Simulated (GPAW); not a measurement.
# Core-hole calculation of the S K edge in TaS2 (R-3m), part 2 of 2

Aim: the dependence of the S K near-edge features of TaS2 (R-3m) on volume.

GPAW 26.7.0; X-ray absorption from dipole matrix elements to empty bands, plane-wave PAW LDA.

So far. Step 6 (Spectrum with XCH, S atom 2): This run also has another mesh (5×5×4 against 4×4×4), so the 15 % r.m.s. difference can't be laid on the changed setting alone. The highest intensity below 16 eV goes from 3.6 eV (1.81) to 4.0 eV (1.54). Step 8 (Spectrum with XCH, S atom 2): Against the first run the r.m.s. difference is 10 %. The highest intensity below 16 eV goes from 3.6 eV (1.81) to 3.9 eV (1.64).

The database entry behind the starting cell has ideal inner coordinates that were not refined, so it need not match the best structure at ambient conditions.

**10. Spectrum with XCH, S atom 2**

Changed against the first core-hole run: volume scale from 1 to 1.06.

xas.py

```python
import numpy as np
from ase import Atoms
from ase.parallel import parprint, paropen
from gpaw import GPAW, PW, FermiDirac, Mixer, MixerDif, setup_paths
from gpaw.test import gen
setup_paths.insert(0, '.')
gen('S', name='fch1s', xcname='LDA', corehole=(1, 0, 1), write_xml=True)
from gpaw.mpi import world
world.barrier()

atoms = Atoms('Ta3S6',
    cell=[[-5.07767186, -2.93159521, 0],
     [5.07767186, -2.93159521, 0],
     [1.69255729, 0.9771984, 6.21623951]],
    scaled_positions=[[0, 0, 0],
     [0.66666667, 0.33333333, 0],
     [0.33333333, 0.66666667, 0],
     [0.75, 0, 0.25],
     [0.41666667, 0.33333333, 0.25],
     [0.08333333, 0.66666667, 0.25],
     [0.25, 0, 0.75],
     [0.91666667, 0.33333333, 0.75],
     [0.58333333, 0.66666667, 0.75]],
    pbc=True)
atoms.calc = calc = GPAW(legacy_gpaw=True, mode=PW(430), xc='LDA', setups={3: 'fch1s'},
    kpts={'size': (4, 4, 3), 'gamma': True}, occupations=FermiDirac(0.1),
    charge=-1, mixer=Mixer(0.1, 5, 50), maxiter=150,
    convergence={'density': 0.0001}, txt='scf.txt')
energy = atoms.get_potential_energy() + calc.get_reference_energy()
ef = calc.get_fermi_level()
out = dict(energy=energy, fermi=ef, forces=atoms.get_forces().tolist())
parprint(f'all-electron energy {energy:.4f} eV, Fermi level {ef:.4f} eV')
ev = np.array([[calc.get_eigenvalues(k, s) for k in range(len(calc.get_ibz_k_points()))] for s in range(calc.get_number_of_spins())])
out['homo'], out['lumo'], out['counts'] = ev[ev < ef].max(), ev[ev > ef].min(), sorted(set((ev < ef).sum((0, 2)).tolist()))
out['filled'] = (ev[:, 0] < ef).sum(1).tolist()

from ase.units import Ha
from gpaw.xas import dipole_matrix_elements
nb = int(calc.get_number_of_electrons() / 2) + 128
top, nb = nb, nb + 8 + nb // 12
nscf = calc.fixed_density(kpts={'size': (4, 4, 4), 'gamma': True}, nbands=nb,
    convergence={'bands': top, 'eigenstates': 1e-5}, maxiter=60, txt='nscf.txt')
cell = atoms.cell.array
ops = [cell.T @ U.T @ np.linalg.inv(cell.T) for U in nscf.wfs.kd.symmetry.op_scc]
E = np.arange(-6, 34, 0.1)
fwhm = np.interp(E, [4, 25], [0.9, 3.5])
Y, X, zero, highest = 0, 0, 1e9, 1e9
for spin in range(nscf.get_number_of_spins()):
    wfs = nscf.wfs
    A = dipole_matrix_elements(wfs.setups[3])
    eps = np.zeros((wfs.kd.nibzkpts, nb))
    d = np.zeros((3, A.shape[1], wfs.kd.nibzkpts, nb), complex)
    for kpt in wfs.kpt_u:
        if kpt.s == spin and 3 in kpt.P_ani:
            eps[kpt.k] = kpt.eps_n * Ha
            d[:, :, kpt.k] = (kpt.weight * wfs.nspins / 2) ** 0.5 * np.inner(A, kpt.P_ani[3])
    world.sum(eps)
    world.sum(d)
    T = np.einsum('amkn,bmkn->abkn', d, d.conj()).real
    T = sum(np.einsum('ai,ijkn,bj->abkn', R, T, R) for R in ops) / len(ops)
    empty = eps > ef
    zero, highest = min(zero, eps[empty].min()), min(highest, eps[:, top - 1].min())
    lines = [(eps, T, empty)] if spin == 0 else lines + [(eps, T, empty)]
for eps, T, empty in lines:
    f = np.einsum('aakn->akn', T).reshape(3, -1)
    x = eps.ravel() - zero
    w = np.interp(x, E, fwhm) / 2.35482
    g = np.exp(-0.5 * ((E[:, None] - x) / w) ** 2) / (w * (2 * np.pi) ** 0.5)
    Y = Y + (f * empty.ravel()) @ g.T
    X = X + (f * ~empty.ravel()) @ g.T
out.update(E=E.round(2).tolist(), xas=Y.tolist(), xes=X.tolist(), zero=zero, valid=highest - zero, nk=len(eps), nb=nb)
for i in range(0, len(E), 10):
    parprint(f'{E[i]:7.2f}', *(f'{v:10.3e}' for v in Y[:, i]))
import json
with paropen('out.json', 'w') as f:
    json.dump(out, f)
```

The run is started by

```
$ OMP_NUM_THREADS=1 mpirun -n 2 gpaw python xas.py
```

Wall time 5 min (2 MPI ranks of Arm Neoverse V2, shared host); peak memory 0.59 GiB; 9.9 min of CPU time.

| E (eV) | first run | this run |
| --- | --- | --- |
| -2.0 | 0.00 | 0.00 |
| -1.0 | 0.00 | 0.00 |
| 0.0 | 0.46 | 0.52 |
| 1.0 | 1.04 | 1.09 |
| 2.0 | 0.73 | 0.70 |
| 3.0 | 1.09 | 1.56 |
| 4.0 | 1.48 | 1.21 |
| 5.0 | 0.84 | 0.90 |
| 6.0 | 1.10 | 1.18 |
| 7.0 | 0.93 | 0.70 |
| 8.0 | 1.14 | 1.23 |
| 9.0 | 1.35 | 1.38 |
| 10.0 | 1.35 | 1.39 |
| 11.0 | 1.30 | 1.22 |
| 12.0 | 0.99 | 0.85 |
| 13.0 | 0.78 | 0.71 |
| 14.0 | 0.71 | 0.67 |
| 15.0 | 0.73 | 0.76 |
| 16.0 | 0.87 | 0.88 |
| 17.0 | 0.91 | 0.86 |
| 18.0 | 0.87 | 0.85 |
| 19.0 | 0.87 | 0.89 |
| 20.0 | 0.90 | 0.93 |
| 21.0 | 0.93 | 0.96 |
| 22.0 | 0.94 | 0.93 |
| 23.0 | 0.89 | 0.82 |
| 24.0 | 0.78 | 0.72 |
| 25.0 | 0.69 | 0.69 |
| 26.0 | 0.68 | 0.73 |
| 27.0 | 0.71 | 0.78 |
| 28.0 | 0.76 | 0.85 |
| 29.0 | 0.83 | 0.91 |
| 30.0 | 0.89 | 0.98 |
| 31.0 | 0.96 | 1.05 |
| 32.0 | 1.04 | 1.11 |

Against the first run the r.m.s. difference is 11 %. The highest intensity below 16 eV goes from 3.6 eV (1.81) to 3.4 eV (1.98).

The photon energy of the zero moves by -0.01 eV.

**11. The volumes side by side**

| volume | nearest distance (Å) | shift of the zero (eV) | maximum 1 (eV above own zero) | maximum 2 (eV above own zero) | maximum 3 (eV above own zero) | maximum 4 (eV above own zero) |
| --- | --- | --- | --- | --- | --- | --- |
| 0.91 | 2.373 | -0.02 | 1.2 | 4.0 | 7.4 | 10.4 |
| 0.94 | 2.399 | -0.01 | 1.5 | 3.9 | 6.7 | 10.8 |
| 1 | 2.449 | +0.00 | 1.3 | 3.6 | 6.3 | 10.4 |
| 1.06 | 2.497 | -0.01 | 1.1 | 3.4 | 5.9 | 9.9 |

The curves, each shifted by its zero's change so that they share one photon-energy axis, counted from the zero at V × 1:

| E (eV) | V × 0.91 | V × 0.94 | V × 1 | V × 1.06 |
| --- | --- | --- | --- | --- |
| -2.0 | 0.00 | 0.00 | 0.00 | 0.00 |
| -1.0 | 0.01 | 0.00 | 0.00 | 0.00 |
| 0.0 | 0.51 | 0.47 | 0.46 | 0.52 |
| 1.0 | 1.05 | 0.99 | 1.04 | 1.09 |
| 2.0 | 0.77 | 0.77 | 0.73 | 0.70 |
| 3.0 | 0.73 | 0.82 | 1.09 | 1.58 |
| 4.0 | 1.54 | 1.61 | 1.48 | 1.21 |
| 5.0 | 0.84 | 0.79 | 0.84 | 0.90 |
| 6.0 | 0.75 | 0.90 | 1.10 | 1.18 |
| 7.0 | 1.15 | 1.10 | 0.93 | 0.70 |
| 8.0 | 1.16 | 1.14 | 1.14 | 1.24 |
| 9.0 | 1.29 | 1.32 | 1.35 | 1.38 |
| 10.0 | 1.33 | 1.30 | 1.35 | 1.39 |
| 11.0 | 1.30 | 1.32 | 1.30 | 1.22 |
| 12.0 | 1.12 | 1.12 | 0.99 | 0.85 |
| 13.0 | 0.97 | 0.86 | 0.78 | 0.70 |
| 14.0 | 0.81 | 0.78 | 0.71 | 0.67 |
| 15.0 | 0.74 | 0.75 | 0.73 | 0.76 |
| 16.0 | 0.84 | 0.84 | 0.87 | 0.88 |
| 17.0 | 0.96 | 0.95 | 0.91 | 0.86 |
| 18.0 | 0.94 | 0.91 | 0.87 | 0.85 |
| 19.0 | 0.88 | 0.87 | 0.87 | 0.89 |
| 20.0 | 0.89 | 0.89 | 0.90 | 0.93 |
| 21.0 | 0.91 | 0.91 | 0.93 | 0.96 |
| 22.0 | 0.92 | 0.92 | 0.94 | 0.93 |
| 23.0 | 0.91 | 0.91 | 0.89 | 0.82 |
| 24.0 | 0.86 | 0.85 | 0.78 | 0.72 |
| 25.0 | 0.78 | 0.74 | 0.69 | 0.69 |
| 26.0 | 0.70 | 0.67 | 0.68 | 0.73 |
| 27.0 | 0.64 | 0.66 | 0.71 | 0.78 |
| 28.0 | 0.65 | 0.69 | 0.76 | 0.85 |
| 29.0 | 0.70 | 0.74 | 0.83 | 0.91 |
| 30.0 | 0.75 | 0.79 | 0.89 | 0.98 |
| 31.0 | 0.81 | 0.86 | 0.96 | 1.05 |
| 32.0 | 0.87 | 0.93 | 1.04 | 1.11 |

**12. What came out**

```yaml
absorber_and_edge: S K, atom 2 of the ground-state input (counted from 1)
surroundings: 3 Ta at 2.45 Å (pyramidal, site symmetry 3m)
highest_intensity_below_16_ev: 3.6 eV above the zero, height 1.81
photon_energy_of_the_zero_with_the_added_terms: 2456.7 eV (raw 2473.6 eV; LDA puts this hole about 9 eV below PBE, itself good to a few eV)
```

What this shows: From V × 0.91 to V × 1.06 the nearest distance grows by 0.124 Å and the zero moves by +0.01 eV. Above their own zero, the maxima move from 1.2 to 1.1 eV, from 4.0 to 3.4 eV, from 7.4 to 5.9 eV and from 10.4 to 9.9 eV. The meshes differ between volumes, which adds to the changes. The S K edge of atom 2, with 3 Ta at 2.45 Å (pyramidal, site symmetry 3m), has its highest intensity of the first 16 eV at 3.6 eV above the zero, near 2460 eV in photon energy (LDA puts this hole about 9 eV below PBE, itself good to a few eV), 1.8 times the mean level of the first 20 eV (Gaussian full width 0.9 eV up to 4 eV, rising linearly to 3.5 eV at 25 eV). At the S K edge of atom 2 polarisation matters most near 3.5 eV, where the curves differ by 1.2 on this scale. The primitive cell holds an odd number of electrons, so a spin-paired run has to come out metallic; that is right for a metal, but some such compounds are magnetic or distorted insulators. The holes are only 5.8 Å apart, so the shape is probably not converged with cell size; no larger cell was run here. The mesh is coarse (0.33 Å⁻¹ between points), so small maxima may be mesh ripples. The structure is a published determination, not relaxed.

[Logs are printed without paths, hosts, clocks, repeated set-up lines and the standing remarks that a program may print on its own settings, such as how far it seeks lower states.]

[Hosts, paths, dates, database ids (printed as entryN), source tags and the programs' standing remarks are cut or masked in the printed files.]

[Lists of maxima count a maximum above −3 eV only where it reaches 4 % of the highest in the window and stands out from its surroundings by 2 % of it (1.5 % where it reaches 55 %); shoulders and weaker maxima are passed over, and of the rest the first, up to two pre-edge ones and the few strongest are named.]
